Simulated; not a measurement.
## The substitutional impurity Se_N in AlN (F-43m) at charge −1

How does the lattice of AlN (F-43m) respond to Se_N at charge −1, and which states lie at the filling edge? The model is a cell of 54 host atoms with 1 N taken out and 1 Se put in.

Calculated with an electronic-structure code; plane-wave PAW DFT, r2SCAN; relaxation and single points of a defect supercell at fixed charge in a uniform background.

## Step 1: The structure

The cell holds 54 atoms: 27 Al, 26 N and 1 Se. Its edges and angles: a = 9.269 Å, b = 9.269 Å, c = 9.269 Å, α = 60.0°, β = 60.0°, γ = 60.0°. It derives from AlN (space group F-43m). Nearest the centre at fractional (0.417, 0.417, 0.417): Se28 at 0.00 Å, Al29 at 1.89 Å, Al45 at 1.89 Å, Al33 at 1.89 Å, Al27 at 1.89 Å, N30 at 3.09 Å, N24 at 3.09 Å, N12 at 3.09 Å. The cell carries charge −1.

Structure file:

```xyz
54
Lattice="0.0000 6.5542 6.5542 6.5542 0.0000 6.5542 6.5542 6.5542 0.0000" Properties=species:S:1:pos:R:3 pbc="T T T"
Al    0.0000    0.0000    0.0000
N     1.0924    1.0924    1.0924
Al    2.1847    2.1847    0.0000
N     3.2771    3.2771    1.0924
Al    4.3695    4.3695    0.0000
N     5.4618    5.4618    1.0924
Al    2.1847    0.0000    2.1847
N     3.2771    1.0924    3.2771
Al    4.3695    2.1847    2.1847
N     5.4618    3.2771    3.2771
Al    6.5542    4.3695    2.1847
N     7.6466    5.4618    3.2771
Al    4.3695    0.0000    4.3695
N     5.4618    1.0924    5.4618
Al    6.5542    2.1847    4.3695
N     7.6466    3.2771    5.4618
Al    8.7389    4.3695    4.3695
N     9.8313    5.4618    5.4618
Al    0.0000    2.1847    2.1847
N     1.0924    3.2771    3.2771
Al    2.1847    4.3695    2.1847
N     3.2771    5.4618    3.2771
Al    4.3695    6.5542    2.1847
N     5.4618    7.6466    3.2771
Al    2.1847    2.1847    4.3695
N     3.2771    3.2771    5.4618
Al    4.3695    4.3695    4.3695
Se    5.4618    5.4618    5.4618
Al    6.5542    6.5542    4.3695
N     7.6466    7.6466    5.4618
Al    4.3695    2.1847    6.5542
N     5.4618    3.2771    7.6466
Al    6.5542    4.3695    6.5542
N     7.6466    5.4618    7.6466
Al    8.7389    6.5542    6.5542
N     9.8313    7.6466    7.6466
Al    0.0000    4.3695    4.3695
N     1.0924    5.4618    5.4618
Al    2.1847    6.5542    4.3695
N     3.2771    7.6466    5.4618
Al    4.3695    8.7389    4.3695
N     5.4618    9.8313    5.4618
Al    2.1847    4.3695    6.5542
N     3.2771    5.4618    7.6466
Al    4.3695    6.5542    6.5542
N     5.4618    7.6466    7.6466
Al    6.5542    8.7389    6.5542
N     7.6466    9.8313    7.6466
Al    4.3695    4.3695    8.7389
N     5.4618    5.4618    9.8313
Al    6.5542    6.5542    8.7389
N     7.6466    7.6466    9.8313
Al    8.7389    8.7389    8.7389
N     9.8313    9.8313    9.8313
```

Screening for the image-charge correction: ε∞ = 4.64, ε0 = 8.51, computed on the host (DFPT, PBEsol, on the r2SCAN cell), and a cell off the functional's own equilibrium shifts the ionic part.

The cell's shortest repeat is 9.3 Å.

## Step 2: Relaxation, r2SCAN

Each atom starts 0.05 Å or so off its site in a random direction: a symmetric start keeps its symmetry, and would miss off-centre moves and Jahn–Teller distortions. Forces are taken at one point at (¼, ¼, ¼). The cell holds 1 electron more than the neutral one, with a uniform background that keeps it neutral on the whole.

Contents of qm1.relax/input.yaml:

```yaml
crystal:
  lattice:
    - [0.0, 2.18472995, 2.18472995]
    - [2.18472995, 0.0, 2.18472995]
    - [2.18472995, 2.18472995, 0.0]
  atoms:
    - { symbol: Al, position: [0.0, 0.0, 0.0] }
    - { symbol: "N", position: [0.25, 0.25, 0.25] }
  supercell: [3, 3, 3]
  defects: [{ substitution: { at: 27, symbol: Se } }]
total_charge: -1
basis:
  ecutwfc: 500
  xc_grid: 2
hamiltonian:
  xc: r2scan
  pseudopotentials: { kind: paw, paw: { folder: soft_1 } }
kpoints:
  mp_grid: { grid: [1, 1, 1], shift: [0.25, 0.25, 0.25] }
scf:
  occupations: { method: fixed }
  max_iter: 60
output:
  forces: true
  charged_corrections: { epsilon: 4.64, static_epsilon: 8.51 }
relax:
  f_tol: 0.02
  max_steps: 80
  random_displacement: { amplitude: 0.05, seed: 5300 }
checkpoint:
  write: "../qm1.relax.run"
  compress: false
  write_wavefunctions: true
  write_every: 100000
```

Command:

```console
$ dft run input.yaml --threads 4 --pin off --max-ram 7536MiB --backend cpu --events-out ev --progress --plain --runs-dir out
```

Numbers of over 12 decimals in the logs are rounded to 6 here.

The log of the run:

```text
[... repeated set-up lines and file paths are left out, and long positions are rounded to six places ...]
Engine: dft, aarch64-unknown-linux-gnu
Pseudopotentials: kind: paw
Pseudopotential: Al, paw, valence charge 3, recommended cutoff 500 eV (meta_gga), soft_1/Al.paw
Pseudopotential: N, paw, valence charge 5, recommended cutoff 500 eV (meta_gga), soft_1/N.paw
Pseudopotential: Se, paw, valence charge 16, recommended cutoff 500 eV (meta_gga), soft_1/Se.paw
Functional definition: r2SCAN
  parameter k0 = 0.174
  parameter k1 = 0.065
  parameter a1 = 4.9479
  exchange = r2scan_x(k0 = k0, k1 = k1, a1 = a1)
  correlation = r2scan_c
Crystal: 54 atoms, lattice volume = 563.102 Å³
Basis set: ecut = 500 eV, 14331 PW (Γ), exchange–correlation on 144×144×144 points (8 copies of the dense FFT grid, shifted against one another)
Bands: 168, of which v1, the nominal top of the filled ones, is band 114 counted from 1 (113 counted from 0)
Symmetry: 1 space group operations
k-points: 1
Non-local potential: Al, projectors of the file, l = 0: 2, l = 1: 2, l = 2: 1
Non-local potential: N, projectors of the file, l = 0: 2, l = 1: 2, l = 2: 1
Non-local potential: Se, projectors of the file, l = 0: 2, l = 1: 2, l = 2: 3, l = 3: 1
PAW form: soft (Blöchl's): semilocal exchange-correlation on the pseudo side does not see the compensation charge
PAW frozen core: Al, regenerated for the run's functional (the file was generated under x = pbe(κ = 0.804, μ = 0.219515), c = pbe(β = 0.066725))
PAW frozen core: N, regenerated for the run's functional (the file was generated under x = pbe(κ = 0.804, μ = 0.219515), c = pbe(β = 0.066725))
PAW frozen core: Se, regenerated for the run's functional (the file was generated under x = pbe(κ = 0.804, μ = 0.219515), c = pbe(β = 0.066725))
PAW one-centre angular grid: Al, 302 points (default); XC on 160 Gauss nodes
PAW one-centre angular grid: N, 302 points (default); XC on 160 Gauss nodes
PAW one-centre angular grid: Se, 590 points (default); XC on 160 Gauss nodes
Initial density: superposition of atomic densities (chi_scale 0.1, normalization cell, long waves kept (reshape's long-wave potential 0.12 eV rms))
Initial wavefunctions: pseudopotential atomic-orbital guess
Functional: x = r2scan, c = r2scan; τ floored in thin density (d = 2e-4 eV/Å³)
SCF iter   1: F=—  HF=-30154.983103 eV  |F-HF|=—  |Δ(HF+E_count)|=         —  Δρ=1.29e-1  dr2=1.15e2  dr2_τ=1.40e1  ethr=3.10e-3  ⟨swp⟩=5.0  Hψ=575  notcnv=0  defer=52
preconditioner: auto → Resta (q_TF=auto, 2.347 Å⁻¹)  ε∞=3.3  [insulator: Δε(μ)=0.095 eV  Ē_g=15.191 eV  n_scr=112 (ndim 8)  ℏωp=23.1 eV  f_vac=0.000  ε∞_Penn≈3.3]
SCF iter   2: F=—  HF=-30128.355367 eV  |F-HF|=—  |Δ(HF+E_count)|=    2.66e1  Δρ=4.73e-2  dr2=9.09e0  dr2_τ=2.49e0  ethr=3.10e-3  ⟨swp⟩=4.0  Hψ=366  notcnv=0  defer=51
SCF iter   3: F=—  HF=-30130.536741 eV  |F-HF|=—  |Δ(HF+E_count)|=    2.18e0  Δρ=2.47e-2  dr2=2.72e0  dr2_τ=1.21e-1  ethr=3.10e-3  ⟨swp⟩=3.0  Hψ=288  notcnv=0  defer=51
SCF iter   4: F=—  HF=-30130.805797 eV  |F-HF|=—  |Δ(HF+E_count)|=   2.69e-1  Δρ=1.14e-2  dr2=1.47e0  dr2_τ=3.16e-2  ethr=1.19e-3  ⟨swp⟩=3.0  Hψ=232  notcnv=0  defer=52
SCF iter   5: F=—  HF=-30130.703016 eV  |F-HF|=—  |Δ(HF+E_count)|=   1.03e-1  Δρ=3.97e-3  dr2=1.54e-1  dr2_τ=1.79e-3  ethr=6.43e-4  ⟨swp⟩=2.0  Hψ=202  notcnv=0  defer=52
SCF iter   6: F=—  HF=-30130.695287 eV  |F-HF|=—  |Δ(HF+E_count)|=   7.73e-3  Δρ=2.80e-3  dr2=8.81e-2  dr2_τ=7.29e-4  ethr=6.76e-5  ⟨swp⟩=2.0  Hψ=203  notcnv=0  defer=52
SCF iter   7: F=—  HF=-30130.694091 eV  |F-HF|=—  |Δ(HF+E_count)|=   1.20e-3  Δρ=2.34e-3  dr2=6.31e-2  dr2_τ=4.51e-4  ethr=3.86e-5  ⟨swp⟩=2.0  Hψ=121  notcnv=0  defer=52
SCF iter   8: F=—  HF=-30130.692783 eV  |F-HF|=—  |Δ(HF+E_count)|=   1.31e-3  Δρ=8.62e-4  dr2=7.60e-3  dr2_τ=1.72e-4  ethr=2.77e-5  ⟨swp⟩=2.0  Hψ=121  notcnv=0  defer=52
SCF iter   9: F=—  HF=-30130.693180 eV  |F-HF|=—  |Δ(HF+E_count)|=   3.96e-4  Δρ=6.62e-4  dr2=5.10e-3  dr2_τ=3.86e-5  ethr=3.33e-6  ⟨swp⟩=2.0  Hψ=170  notcnv=0  defer=52
SCF iter  10: F=—  HF=-30130.693143 eV  |F-HF|=—  |Δ(HF+E_count)|=   3.66e-5  Δρ=3.03e-4  dr2=1.08e-3  dr2_τ=3.61e-6  ethr=2.24e-6  ⟨swp⟩=1.0  Hψ=119  notcnv=0  defer=52
SCF iter  11: F=—  HF=-30130.693204 eV  |F-HF|=—  |Δ(HF+E_count)|=   6.07e-5  Δρ=2.58e-4  dr2=8.07e-4  dr2_τ=2.51e-6  ethr=4.76e-7  ⟨swp⟩=2.0  Hψ=120  notcnv=0  defer=52
SCF iter  12: F=—  HF=-30130.693191 eV  |F-HF|=—  |Δ(HF+E_count)|=   1.30e-5  Δρ=9.08e-5  dr2=1.02e-4  dr2_τ=2.97e-7  ethr=3.54e-7  ⟨swp⟩=1.0  Hψ=119  notcnv=0  defer=52
SCF iter  13: F=-30130.693187 eV  HF=-30130.693190 eV  |F-HF|=3.58e-6  |Δ(HF+E_count)|=   7.29e-7  Δρ=2.65e-5  dr2=8.80e-6  dr2_τ=4.37e-8  ethr=4.39e-9  ⟨swp⟩=3.0  Hψ=487  notcnv=0
SCF 1 converged in 13 iterations: F = -30130.693187 eV  dr2 = 8.80e-6
  greatest PAW one-centre occupation: 1.000 electrons in one spin orbital (limit 2), on the Se atom at site 27 (counted from 0), in its partial waves of l = 2
relax step   1: F+E_penalty+E_count = -30130.69318653 eV  Δ(F+E_penalty+E_count) = +0.000e0 eV  max|allowed force component| = 9.245e0 eV/Å  Δτ_max = 0.0000 Å  (13 SCF iters, dr2 threshold 1.00e-5 eV, accepted)
[... the SCF cycles and remarks between the steps are left out from here to the last step ...]
relax step   2: F+E_penalty+E_count = -30137.63261225 eV  Δ(F+E_penalty+E_count) = -6.939e0 eV  max|allowed force component| = 3.431e0 eV/Å  Δτ_max = 0.1949 Å  (6 SCF iters, dr2 threshold 1.00e-4 eV, accepted)
relax step   3: F+E_penalty+E_count = -30139.55394362 eV  Δ(F+E_penalty+E_count) = -1.921e0 eV  max|allowed force component| = 2.338e0 eV/Å  Δτ_max = 0.2000 Å  (7 SCF iters, dr2 threshold 1.00e-4 eV, accepted)
relax step   4: F+E_penalty+E_count = -30140.42749829 eV  Δ(F+E_penalty+E_count) = -8.736e-1 eV  max|allowed force component| = 1.451e0 eV/Å  Δτ_max = 0.0963 Å  (7 SCF iters, dr2 threshold 1.00e-4 eV, accepted)
relax step   5: F+E_penalty+E_count = -30140.86801797 eV  Δ(F+E_penalty+E_count) = -4.405e-1 eV  max|allowed force component| = 1.460e0 eV/Å  Δτ_max = 0.1958 Å  (6 SCF iters, dr2 threshold 1.00e-4 eV, accepted)
relax step   6: F+E_penalty+E_count = -30141.22969182 eV  Δ(F+E_penalty+E_count) = -3.617e-1 eV  max|allowed force component| = 6.925e-1 eV/Å  Δτ_max = 0.0984 Å  (5 SCF iters, dr2 threshold 1.00e-4 eV, accepted)
relax step   7: F+E_penalty+E_count = -30140.84476401 eV  Δ(F+E_penalty+E_count) = +3.849e-1 eV  max|allowed force component| = 1.463e0 eV/Å  Δτ_max = 0.1330 Å  (6 SCF iters, dr2 threshold 1.00e-4 eV, rejected (line search))
relax step   8: F+E_penalty+E_count = -30141.34904184 eV  Δ(F+E_penalty+E_count) = -1.194e-1 eV  max|allowed force component| = 1.664e-1 eV/Å  Δτ_max = 0.0453 Å  (8 SCF iters, accepted)
relax step   9: F+E_penalty+E_count = -30141.35654955 eV  Δ(F+E_penalty+E_count) = -7.508e-3 eV  max|allowed force component| = 6.262e-2 eV/Å  Δτ_max = 0.0187 Å  (5 SCF iters, dr2 threshold 1.73e-6 eV, accepted)
SCF iter   1: F=—  HF=-30141.357763 eV  |F-HF|=—  |Δ(HF+E_count)|=         —  Δρ=2.56e-4  dr2=4.24e-4  dr2_τ=1.26e-3  ethr=1.29e-6  ⟨swp⟩=5.0  Hψ=331  notcnv=0  defer=52
SCF iter   2: F=—  HF=-30141.357709 eV  |F-HF|=—  |Δ(HF+E_count)|=   5.39e-5  Δρ=1.40e-4  dr2=1.11e-4  dr2_τ=2.10e-6  ethr=1.86e-7  ⟨swp⟩=3.0  Hψ=268  notcnv=0  defer=48
SCF iter   3: F=—  HF=-30141.357701 eV  |F-HF|=—  |Δ(HF+E_count)|=   8.24e-6  Δρ=3.52e-5  dr2=5.51e-6  dr2_τ=1.13e-6  ethr=4.85e-8  ⟨swp⟩=2.0  Hψ=202  notcnv=0  defer=48
SCF iter   4: F=—  HF=-30141.357458 eV  |F-HF|=—  |Δ(HF+E_count)|=   2.42e-4  Δρ=1.03e-5  dr2=5.15e-7  dr2_τ=6.09e-8  ethr=2.42e-9  ⟨swp⟩=2.0  Hψ=229  notcnv=0  defer=48
SCF iter   5: F=-30141.357459 eV  HF=-30141.357459 eV  |F-HF|=3.79e-9  |Δ(HF+E_count)|=   1.27e-7  Δρ=2.67e-6  dr2=3.85e-8  dr2_τ=3.84e-9  ethr=4.39e-11  ⟨swp⟩=4.0  Hψ=453  notcnv=0
SCF 10 converged in 5 iterations: F = -30141.357459 eV  dr2 = 3.85e-8
relax step  10: F+E_penalty+E_count = -30141.35745861 eV  Δ(F+E_penalty+E_count) = -9.091e-4 eV  max|allowed force component| = 1.169e-2 eV/Å  Δτ_max = 0.0036 Å  (5 SCF iters, accepted)
NSCF: frozen V_eff on 1 k-points
the band table was solved once a step of the walk had ended and its energy, with any forces and stress, was formed, with the checks that follow a solve (936 applications of the Hamiltonian). They found nothing against the state; [...]
iter 1 solved again at ethr=1.69e-11 eV; its pass at ethr=3.10e-3 eV (dr2=3.85e-8 eV) is discarded
SCF iter   1: F=—  HF=-30141.357459 eV  |F-HF|=—  |Δ(HF+E_count)|=         —  Δρ=2.66e-6  dr2=3.85e-8  dr2_τ=3.83e-9  ethr=1.69e-11  ⟨swp⟩=1.0  Hψ=470  notcnv=0
SCF iter   2: F=-30141.357459 eV  HF=-30141.357459 eV  |F-HF|=4.87e-9  |Δ(HF+E_count)|=   5.48e-9  Δρ=1.50e-6  dr2=1.28e-8  dr2_τ=5.01e-10  ethr=1.69e-11  ⟨swp⟩=3.0  Hψ=400  notcnv=0
SCF 11 converged in 2 iterations: F = -30141.357459 eV  dr2 = 1.28e-8
NSCF: frozen V_eff on 1 k-points
the band table was solved once a step of the walk had ended and its energy, with any forces and stress, was formed, with the checks that follow a solve (633 applications of the Hamiltonian). They found nothing against the state; [...]
SCF converged after 2 iterations
Free energy (F): -30141.357459 eV
Harris-Foulkes:  -30141.357459 eV  (|F-HF|=4.87e-9)
Internal energy: -30141.357459 eV  (E = F + TS)
E sigma→0 (E₀):  -30141.357459 eV
Fermi energy:    10.605276 eV
--- Per-component energies (eV) ---
  E_band       = 7.617915
  E_kinetic    = 4295.877469
  E_local      = -8482.321017  (includes V_loc(G=0)·N_el)
  E_nonlocal   = 793.251037
  E_hartree    = 3650.225468
  E_xc         = -2642.355113
  E_vxc        = -3224.463729  (∫ρ·V_xc dr)
  E_paw        = -18350.149518  (= ΣΔE_a)
  E_vpaw       = -845.693251  (= ΣTr[D̂ρ^β])
  E_aug_tail   = -0.000079  (compensation charges beyond the density's cutoff)
  E_vtau       = 170.516301  (kinetic-family band-sum trace: ∫τ·v_τ [+ j·A + Jᵃ·Aᵃ] dr)
  E_ewald      = -9401.729341
  E_core_change = -4.156364  (= ΣΔE_core)
  E_smearing   = -0.000000  (= −TS)
  E_closure    = 0.000000  (closes the sum)
  E_deformation_potential = -17.575007  (in the stress; not in F)
  Σ components = -30141.357459   (vs F -30141.357459, Δ=0.00e0)
--- Forces (eV/Å), atoms counted from 1 ---
  atom   1  Al    -0.00386476     0.00051335     0.00023666
  atom   2  N     -0.00286639     0.00272149     0.00328083
  [... 9 atoms left out ...]
  atom  12  N     -0.00364899    -0.00353829     0.00339309
  [... 3 atoms left out ...]
  atom  16  N      0.00211098    -0.00061047    -0.00149910
  [... 10 atoms left out ...]
  atom  27  Al     0.00326743    -0.00702270    -0.00306833
  atom  28  Se     0.00073579     0.00406414     0.00343682
  atom  29  Al     0.00826559     0.00638739    -0.00160008
  atom  30  N      0.00451414     0.00004903    -0.00077005
  [... 2 atoms left out ...]
  atom  33  Al     0.00550328    -0.00145376     0.00084938
  atom  34  N      0.00030491    -0.00441670    -0.00136915
  [... 10 atoms left out ...]
  atom  45  Al     0.00310225    -0.00263319     0.00089856
  atom  46  N     -0.00227706    -0.00271641    -0.00135692
  [... 8 atoms left out ...]
  max |Σ_I F_I| component: 1.37e-2 eV/Å
--- Charged-cell corrections in eV (Makov–Payne, q = -1.000 e, ε = 8.510) ---
  F (periodic)     = -30141.357459  (uncorrected; the corrections below are reported, never added to it)
  E_corr1          = +0.295917  (monopole, q²α_M/2εL)
  F Makov-Payne    = -30141.061542  (F + E_corr1; no measured alignment; for a localised charge, not one spread in a band: unchecked)
  no potential alignment in this run, which stands beside a crystal: run the host's input off dft write-host-input, and read the two finished runs by dft place-levels (neither reads a slab, a wire or a sheet, whose cell leaves a vacuum)
--- Band table (eV) ---
  k-point 0: bands = ["-39.2390", "-39.2341", "-39.2206", "-39.2142", [... 160 left out ...] "18.5559", "18.7498", "18.8816", "18.9766"]
--- Relaxed structure (10 steps of the walk, 9 accepted, 0 SCFs on fresh bases) ---
  F+E_penalty+E_count = -30141.35745861 eV   max|allowed force component| = 1.169e-2 eV/Å
  atoms:
    - { symbol: Al, position: [0.002055, -0.001727, -0.001367] }
    - { symbol: N, position: [0.094378, 0.074102, 0.074471] }
    [... 9 atoms left out ...]
    - { symbol: N, position: [0.073414, 0.415628, 0.761168] }
    [... 3 atoms left out ...]
    - { symbol: N, position: [0.073449, 0.760767, 0.415985] }
    [... 10 atoms left out ...]
    - { symbol: Al, position: [0.313332, 0.320264, 0.320624] }
    - { symbol: Se, position: [0.426622, 0.412859, 0.413147] }
    - { symbol: Al, position: [0.313482, 0.320685, 0.710546] }
    - { symbol: N, position: [0.416691, 0.416257, 0.754073] }
    [... 2 atoms left out ...]
    - { symbol: Al, position: [0.313494, 0.710272, 0.320989] }
    - { symbol: N, position: [0.416710, 0.753770, 0.416577] }
    [... 10 atoms left out ...]
    - { symbol: Al, position: [0.737362, 0.309178, 0.309586] }
    - { symbol: N, position: [0.745273, 0.424027, 0.424387] }
    [... 8 atoms left out ...]
```

Wall time 87 s (4 threads of Arm Neoverse V1, shared host); peak memory 1.2 GiB; 5.5 min of CPU time.

Step by step:

```csv
step,energy less that of the first step (eV),largest force component (eV/Å)
1,0.0000,9.2449
2,-6.9394,3.4310
3,-8.8608,2.3377
4,-9.7343,1.4510
5,-10.1748,1.4597
6,-10.5365,0.6925
7,-10.1516,1.4633
8,-10.6559,0.1664
9,-10.6634,0.0626
10,-10.6643,0.0117
```

Relaxation step 7 was tried and not accepted.

The atoms that moved most (Å, from the sites as typed, ahead of the random displacement, the mean shift of all atoms taken out):

```csv
atom,dx,dy,dz,length
Al45,-0.311,0.311,0.310,0.538
Al27,-0.166,-0.211,-0.211,0.342
Al33,0.208,-0.208,0.161,0.335
Al29,0.208,0.161,-0.208,0.335
Al9,-0.123,-0.105,-0.105,0.193
Al3,0.103,-0.105,0.117,0.188
Al7,0.103,0.117,-0.105,0.188
N4,-0.018,0.118,0.010,0.120
```

The largest force component ends at 0.0117 eV/Å, within the tolerance of 0.02 eV/Å. The energy fell by 10.66 eV, counted from the randomly displaced start.

Neighbours of Se28 at the end:

```csv
atom,distance (Å)
Al29,2.254
Al33,2.254
Al27,2.261
Al45,2.352
N46,3.061
N44,3.063
N40,3.063
N26,3.124
N22,3.124
N32,3.125
N24,3.126
N30,3.131
N34,3.131
```

[end of part 1 of 2]

[Logs are printed without paths, hosts, clocks, repeated set-up lines and the standing remarks that a program may print on its own settings, such as how far it seeks lower states.]

[Hosts, paths, dates, database ids (printed as entryN), source tags and the programs' standing remarks are cut or masked in the printed files.]

[A defect's name tells the site on which it was built; relaxed atoms can leave that site.]

[For some hosts the program warned that the k-mesh of the response run may be too coarse for force constants and the static dielectric constant; such warnings are not shown here.]
